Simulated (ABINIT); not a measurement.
## Completion of the band sum in GW: AlAs (F-43m)

Wanted: gap and time of AlAs (F-43m) with truncated and completed band sums.

Method: PBE and many-body steps on it, plane waves, in ABINIT 10.8.3.

## 1. Set-up

The structure is cubic, space group F-43m (No. 216). The conventional cell has a = 5.661 Å, b = 5.661 Å, c = 5.661 Å, α = 90.00°, β = 90.00°, γ = 90.00°. Nearest to Al lie 4 As at 2.45 Å. As has 4 Al at 2.45 Å nearest. Farther neighbours are not listed.

The cell and positions come from the Crystallography Open Database and are kept as given unless a step says otherwise.

## 2. Empty states on the mesh, 6×6×6 mesh, 152 bands

This step: ABINIT 10.8.3; DFT, PBE, plane waves, norm-conserving pseudopotentials.

The sums over transitions need many empty states on a uniform mesh; this step solves for them.

The input, run.abi:

```
acell 3*1.0 Angstrom
rprim 
  -0.000000000000 2.830400000000 2.830400000000
  2.830400000000 0.000000000000 2.830400000000
  2.830400000000 2.830400000000 0.000000000000
ntypat 2
znucl 13 33
natom 2
typat 1 2
xred 
  0.000000000000 0.000000000000 0.000000000000
  0.250000000000 0.250000000000 0.250000000000
pp_dirpath "pseudos"
pseudos "Al.upf, As.upf"
ecut 38
ngkpt 6 6 6
nshiftk 1
shiftk 0 0 0
kptopt 1
chksymbreak 0
irdden 1
istwfk *1
nband 152
prtvol 0
optdriver 6
gwr_task "HDIAGO"
paral_kgb 0
occopt 1
indata_prefix "in"
outdata_prefix "out"
tmpdata_prefix "tmp"
```

The run is started by

```console
$ OMP_NUM_THREADS=1 mpirun -n 4 abinit run.abi > log
```

The program printed:

```text
.Version 10.8.3 of ABINIT. v10.8.2 released Aug 2026.

 Symmetries : space group F-4 3 m (#216); Bravais cF (face-center cubic)
[... echo of the input left out ...]
== DATASET  1 ==================================================================
-   mpi_nproc: 4, omp_nthreads: 1 (-1 if OMP is not activated)

--- !DatasetInfo
iteration_state: {dtset: 1, }
dimensions: {natom: 2, nkpt: 16, mband: 152, nsppol: 1, nspinor: 1, nspden: 1, mpw: 3479, }
cutoff_energies: {ecut:  38.0, pawecutdg:  -1.0, }
[...]
Indirect band gap semiconductor
 Fundamental gap:     1.436 (eV)
   VBM:     3.572 (eV) at k: [ 0.0000E+00,  0.0000E+00,  0.0000E+00]
   CBM:     5.009 (eV) at k: [ 5.0000E-01,  5.0000E-01,  0.0000E+00]
 Direct gap:         2.045 (eV) at k: [ 0.0000E+00,  0.0000E+00,  0.0000E+00]

== END DATASET(S) ==============================================================
================================================================================

 -outvars: echo values of variables after computation  --------
           etotal      0.0000000000E+00
            nband         152
             nkpt          16
          spgroup         216
 [... the other variables as echoed above ...]

 Calculation completed.
```

It took 2.6 min on 4 MPI ranks of Intel Xeon Platinum 8259CL at 2.50GHz (Skylake/Cascade Lake), shared host; peak memory 2.8 GiB.

This step gave:

- gap: 1.436 eV
- k of the valence top: 0, 0, 0
- k of the conduction bottom: 0.5, 0.5, 0
- least direct gap: 2.045 eV
- k points computed: 16
- lowest point of the top converged band, above the valence top: 108.1505 eV

On this mesh the gap is 1.436 eV.

The density comes from a self-consistent run that is not shown.

## 3. Screening, 6×6×6 mesh, 144 bands, screening to 190.5 eV

The RPA dielectric matrix is built and inverted for each q.

This step: RPA screening on PBE, plane waves, norm-conserving pseudopotentials.

run.abi, as its differences from that of step 2:

```diff
@@ -20,10 +20,11 @@
 chksymbreak 0
-irdden 1
 istwfk *1
-nband 152
-prtvol 0
-optdriver 6
-gwr_task "HDIAGO"
-paral_kgb 0
 occopt 1
+irdwfk 1
+optdriver 3
+nband 144
+ecuteps 7
+inclvkb 2
+awtr 1
+symchi 1
 indata_prefix "in"
```

The program printed:

```text
.Version 10.8.3 of ABINIT. v10.8.2 released Aug 2026.

 Symmetries : space group F-4 3 m (#216); Bravais cF (face-center cubic)
[... echo of the input left out ...]
== DATASET  1 ==================================================================
-   mpi_nproc: 4, omp_nthreads: 1 (-1 if OMP is not activated)

--- !DatasetInfo
iteration_state: {dtset: 1, }
dimensions: {natom: 2, nkpt: 16, mband: 144, nsppol: 1, nspinor: 1, nspden: 1, mpw: 3479, }
cutoff_energies: {ecut:  38.0, pawecutdg:  -1.0, }
electrons: {nelect:   1.80000000E+01, charge:   0.00000000E+00, occopt:   1.00000000E+00, tsmear:   1.00000000E-02, }

 SCREENING: Calculation of the susceptibility and dielectric matrices

 Based on a program developped by R.W. Godby, V. Olevano, G. Onida, and L. Reining.
 Incorporated in ABINIT by V. Olevano, G.-M. Rignanese, and M. Torrent.
.Using double precision arithmetic ; gwpc =  8

[... cell and pseudopotentials left out ...]
--------------------------------------------------------------------------------

 ==== K-mesh for the wavefunctions ====
 Number of points in the irreducible wedge :    16
[... list of points left out ...]
 Together with 24 symmetry operations and time-reversal symmetry
 yields   216 points in the full Brillouin Zone.

 ==== Q-mesh for the screening function ====
 Number of points in the irreducible wedge :    16
[... list of points left out ...]
 Together with 24 symmetry operations and time-reversal symmetry
 yields   216 points in the full Brillouin Zone.

 setmesh: FFT mesh size selected  =    30x   30x   30
          total number of points  =        27000

 vcoul_init : cutoff-mode = AUXILIARY_FUNCTION
 q-points for optical limit:   1
     1)      0.000010    0.000020    0.000030

- screening: taking advantage of time-reversal symmetry
- Maximum band index for partially occupied states nbvw = 9
- Remaining bands to be divided among processors   nbcw = 135
- Number of bands treated by each node ~33

 Number of electrons calculated from density =   18.0000; Expected =   18.0000
 average of density, n =  0.058817
 r_s =    1.5952
 omega_plasma =   23.3941 [eV]

 calculating chi0 at frequencies [eV] :
  1    0.000000E+00    0.000000E+00
  2    0.000000E+00    2.339413E+01

--------------------------------------------------------------------------------
  q-point number  1        q = ( 0.000000, 0.000000, 0.000000) [r.l.u.]
--------------------------------------------------------------------------------
[... chi0 elements left out ...]
 For q-point:  0.000010 0.000020 0.000030
  dielectric constant =  10.1384
  dielectric constant without local fields =  11.5018

  Average fulfillment of the sum rule on Im[epsilon] for q-point    1 :     74.78  [%]
[... wings left out ...]
  q-point number  2        q = ( 0.166667, 0.000000, 0.000000) [r.l.u.]
--------------------------------------------------------------------------------
[... chi0 elements left out ...]
  Average fulfillment of the sum rule on Im[epsilon] for q-point    2 :     89.99  [%]

 [... 14 further q-points ...]
```

Run time: 8.7 min. Hardware: 4 MPI ranks; peak memory 1.8 GiB.

This step gave:

```yaml
eps_infinity_with_local_fields_on_this_mesh_along_the_program_s_q_direction: 10.14
the_same_without_local_fields: 11.50
plasma_frequency: 23.39 eV
plane_waves_in_the_screening_matrix: 283
```

Local fields lower ε∞ by 12 %.

## 4. 144 bands

The self-energy is evaluated for the states that the input lists, and the levels follow from it, in one-shot runs by the linearised quasiparticle equation.

This step: G0W0 on PBE, plane waves, norm-conserving pseudopotentials.

run.abi, as its differences from that of step 3:

```diff
@@ -23,8 +23,17 @@
 irdwfk 1
-optdriver 3
+optdriver 4
 nband 144
+gwcalctyp 0
+ecutsigx 38
+symsigma 1
+nkptgw 2
+kptgw 
+  0.0000000000 0.0000000000 0.0000000000
+  0.5000000000 0.5000000000 0.0000000000
+bdgw 
+  7 13
+  8 11
 ecuteps 7
-inclvkb 2
-awtr 1
-symchi 1
+irdscr 1
+ppmodel 1
 indata_prefix "in"
```

The program printed:

```text
.Version 10.8.3 of ABINIT. v10.8.2 released Aug 2026.

 Symmetries : space group F-4 3 m (#216); Bravais cF (face-center cubic)
[... echo of the input left out ...]
== DATASET  1 ==================================================================
-   mpi_nproc: 4, omp_nthreads: 1 (-1 if OMP is not activated)

--- !DatasetInfo
iteration_state: {dtset: 1, }
dimensions: {natom: 2, nkpt: 16, mband: 144, nsppol: 1, nspinor: 1, nspden: 1, mpw: 3479, }
cutoff_energies: {ecut:  38.0, pawecutdg:  -1.0, }
electrons: {nelect:   1.80000000E+01, charge:   0.00000000E+00, occopt:   1.00000000E+00, tsmear:   1.00000000E-02, }

 SIGMA: Calculation of the GW corrections

 Based on a program developped by R.W. Godby, V. Olevano, G. Onida, and L. Reining.
 Incorporated in ABINIT by V. Olevano, G.-M. Rignanese, and M. Torrent.
.Using double precision arithmetic ; gwpc =  8

[... cell and pseudopotentials left out ...]
--------------------------------------------------------------------------------

 ==== K-mesh for the wavefunctions ====
 Number of points in the irreducible wedge :    16
[... list of points left out ...]
 Together with 24 symmetry operations and time-reversal symmetry
 yields   216 points in the full Brillouin Zone.

 ==== Q-mesh for screening function ====
 Number of points in the irreducible wedge :    16
[... list of points left out ...]
 Together with 24 symmetry operations and time-reversal symmetry
 yields   216 points in the full Brillouin Zone.

 vcoul_init : cutoff-mode = AUXILIARY_FUNCTION
 q-points for optical limit:   1
     1)      0.000010    0.000020    0.000030
 setmesh: FFT mesh size selected  =    45x   45x   45
          total number of points  =        91125

 Number of electrons calculated from density =   18.0000; Expected =   18.0000
 average of density, n =  0.058817
 r_s =    1.5952
 omega_plasma =   23.3941 [eV]

 === KS Band Gaps ===
  >>>> For spin  1
   Minimum direct gap =   2.0450 [eV], located at k-point      :   0.0000  0.0000  0.0000
   Fundamental gap    =   1.4364 [eV], Top of valence bands at :   0.0000  0.0000  0.0000
                                       Bottom of conduction at :   0.5000  0.5000  0.0000
 SIGMA fundamental parameters:
 PLASMON POLE MODEL  1
 number of plane-waves for SigmaX                 3479
 number of plane-waves for SigmaC and W            283
 number of plane-waves for wavefunctions          3479
 number of bands                                   144
 number of independent spin polarizations            1
 number of spinorial components                      1
 number of k-points in IBZ                          16
 number of q-points in IBZ                          16
 number of symmetry operations                      24
 number of k-points in BZ                          216
 number of q-points in BZ                          216
 number of frequencies for dSigma/dE                 9
 frequency step for dSigma/dE [eV]                0.25
 number of omega for Sigma on real axis              0
 max omega for Sigma on real axis  [eV]           0.00
 zcut for avoiding poles [eV]                     0.10

 EPSILON^-1 parameters (SCR file):
 dimension of the eps^-1 matrix on file            283
 dimension of the eps^-1 matrix used               283
 number of plane-waves for wavefunctions          3479
 number of bands                                   144
 number of q-points in IBZ                          16
 number of frequencies                               2
 number of real frequencies                          1
 number of imag frequencies                          1

 matrix elements of self-energy operator (all in [eV])

 Perturbative Calculation

--- !SelfEnergy_ee
iteration_state: {dtset: 1, }
kpoint     : [   0.000,    0.000,    0.000, ]
spin       : 1
KS_gap     :    2.045
QP_gap     :    3.101
Delta_QP_KS:    1.056
data: !SigmaeeData |
     Band     E0 <VxcDFT>   SigX SigC(E0)      Z dSigC/dE  Sig(E)    E-E0       E
        7   3.572 -12.465 -15.110   1.202   0.781  -0.280 -13.593  -1.128   2.444
        8   3.572 -12.465 -15.110   1.202   0.781  -0.280 -13.593  -1.128   2.444
        9   3.572 -12.465 -15.110   1.202   0.781  -0.280 -13.593  -1.128   2.444
       10   5.617 -11.525  -7.852  -3.764   0.791  -0.265 -11.597  -0.072   5.545
       11   7.866  -9.431  -4.948  -4.328   0.783  -0.278  -9.310   0.122   7.988
       12   7.866  -9.431  -4.948  -4.328   0.783  -0.278  -9.310   0.122   7.988
       13   7.866  -9.431  -4.948  -4.328   0.783  -0.278  -9.310   0.122   7.988

--- !SelfEnergy_ee
iteration_state: {dtset: 1, }
kpoint     : [   0.500,    0.500,    0.000, ]
spin       : 1
KS_gap     :    3.609
QP_gap     :    4.692
Delta_QP_KS:    1.083
data: !SigmaeeData |
     Band     E0 <VxcDFT>   SigX SigC(E0)      Z dSigC/dE  Sig(E)    E-E0       E
        8   1.400 -11.210 -14.560   1.856   0.768  -0.302 -12.357  -1.147   0.253
        9   1.400 -11.210 -14.560   1.856   0.768  -0.302 -12.357  -1.147   0.253
       10   5.009  -8.331  -4.737  -3.673   0.800  -0.250  -8.395  -0.063   4.945
       11   5.873  -8.984  -5.211  -3.718   0.797  -0.254  -8.941   0.043   5.916

== END DATASET(S) ==============================================================
================================================================================

 -outvars: echo values of variables after computation  --------
           etotal      0.0000000000E+00
            nband         144
             nkpt          16
          spgroup         216
 [... the other variables as echoed above ...]

 Calculation completed.
```

Run time: 55 s. Hardware: 4 MPI ranks; peak memory 1.8 GiB; 3.7 min of CPU time.

This step gave:

```yaml
g0w0_gap_on_the_points_computed: 2.501 eV
starting_gap_on_the_mesh: 1.436 eV
k_of_the_valence_top: 0, 0, 0
k_of_the_conduction_bottom: 0.5, 0.5, 0
z_at_the_valence_top: 0.781
z_at_the_conduction_bottom: 0.8
least_direct_g0w0_gap_on_the_computed_points: 3.101 eV
```

The gap on the mesh goes from 1.44 eV to 2.50 eV, a correction of +1.06 eV.

## 5. Screening, 6×6×6 mesh, 21 bands, screening to 190.5 eV

This step: RPA screening on PBE, plane waves, norm-conserving pseudopotentials.

run.abi, as its differences from that of step 4:

```diff
@@ -23,17 +23,8 @@
 irdwfk 1
-optdriver 4
-nband 144
-gwcalctyp 0
-ecutsigx 38
-symsigma 1
-nkptgw 2
-kptgw 
-  0.0000000000 0.0000000000 0.0000000000
-  0.5000000000 0.5000000000 0.0000000000
-bdgw 
-  7 13
-  8 11
+optdriver 3
+nband 21
 ecuteps 7
-irdscr 1
-ppmodel 1
+inclvkb 2
+awtr 1
+symchi 1
 indata_prefix "in"
```

The program printed:

```text
.Version 10.8.3 of ABINIT. v10.8.2 released Aug 2026.

 Symmetries : space group F-4 3 m (#216); Bravais cF (face-center cubic)
[... echo of the input left out ...]
== DATASET  1 ==================================================================
-   mpi_nproc: 4, omp_nthreads: 1 (-1 if OMP is not activated)

--- !DatasetInfo
iteration_state: {dtset: 1, }
dimensions: {natom: 2, nkpt: 16, mband: 21, nsppol: 1, nspinor: 1, nspden: 1, mpw: 3479, }
cutoff_energies: {ecut:  38.0, pawecutdg:  -1.0, }
electrons: {nelect:   1.80000000E+01, charge:   0.00000000E+00, occopt:   1.00000000E+00, tsmear:   1.00000000E-02, }

 SCREENING: Calculation of the susceptibility and dielectric matrices

 Based on a program developped by R.W. Godby, V. Olevano, G. Onida, and L. Reining.
 Incorporated in ABINIT by V. Olevano, G.-M. Rignanese, and M. Torrent.
.Using double precision arithmetic ; gwpc =  8

[... cell and pseudopotentials left out ...]
--------------------------------------------------------------------------------

 ==== K-mesh for the wavefunctions ====
 Number of points in the irreducible wedge :    16
[... list of points left out ...]
 Together with 24 symmetry operations and time-reversal symmetry
 yields   216 points in the full Brillouin Zone.

 ==== Q-mesh for the screening function ====
 Number of points in the irreducible wedge :    16
[... list of points left out ...]
 Together with 24 symmetry operations and time-reversal symmetry
 yields   216 points in the full Brillouin Zone.

 setmesh: FFT mesh size selected  =    30x   30x   30
          total number of points  =        27000

 vcoul_init : cutoff-mode = AUXILIARY_FUNCTION
 q-points for optical limit:   1
     1)      0.000010    0.000020    0.000030

- screening: taking advantage of time-reversal symmetry
- Maximum band index for partially occupied states nbvw = 9
- Remaining bands to be divided among processors   nbcw = 12
- Number of bands treated by each node ~3

 Number of electrons calculated from density =   18.0000; Expected =   18.0000
 average of density, n =  0.058817
 r_s =    1.5952
 omega_plasma =   23.3941 [eV]

 calculating chi0 at frequencies [eV] :
  1    0.000000E+00    0.000000E+00
  2    0.000000E+00    2.339413E+01

--------------------------------------------------------------------------------
  q-point number  1        q = ( 0.000000, 0.000000, 0.000000) [r.l.u.]
--------------------------------------------------------------------------------
[... chi0 elements left out ...]
 For q-point:  0.000010 0.000020 0.000030
  dielectric constant =  10.0498
  dielectric constant without local fields =  11.4619

  Average fulfillment of the sum rule on Im[epsilon] for q-point    1 :     18.34  [%]
[... wings left out ...]
  q-point number  2        q = ( 0.166667, 0.000000, 0.000000) [r.l.u.]
--------------------------------------------------------------------------------
[... chi0 elements left out ...]
  Average fulfillment of the sum rule on Im[epsilon] for q-point    2 :     42.48  [%]

 [... 14 further q-points ...]
```

It took 51 s on 4 MPI ranks; peak memory 0.79 GiB.

Numbers from this step:

```yaml
eps_infinity_with_local_fields_on_this_mesh_along_the_program_s_q_direction: 10.05
the_same_without_local_fields: 11.46
plasma_frequency: 23.39 eV
plane_waves_in_the_screening_matrix: 283
```

[end of part 1 of 2]

[Paths, hosts, dates, memory and timing lines, banners, echoed tables and standing remarks are left out of the program output.]

[Logs are printed without paths, hosts, clocks, repeated set-up lines and the standing remarks that a program may print on its own settings, such as how far it seeks lower states.]

[Runs of the session that timed out or met a known fault of the program may be left out.]

[Hosts, paths, dates, database ids (printed as entryN), source tags and the programs' standing remarks are cut or masked in the printed files.]

[G0W0 gaps are taken among the corrected bands and points alone; a level outside them can change the order at an edge.]

[Where the unnamed code stands beside ABINIT at settings called matched, ABINIT's density can come from a denser mesh and the files from another edition; pairs whose starting gaps differed by over 0.03 eV were left out, so agreement reads better than it is.]
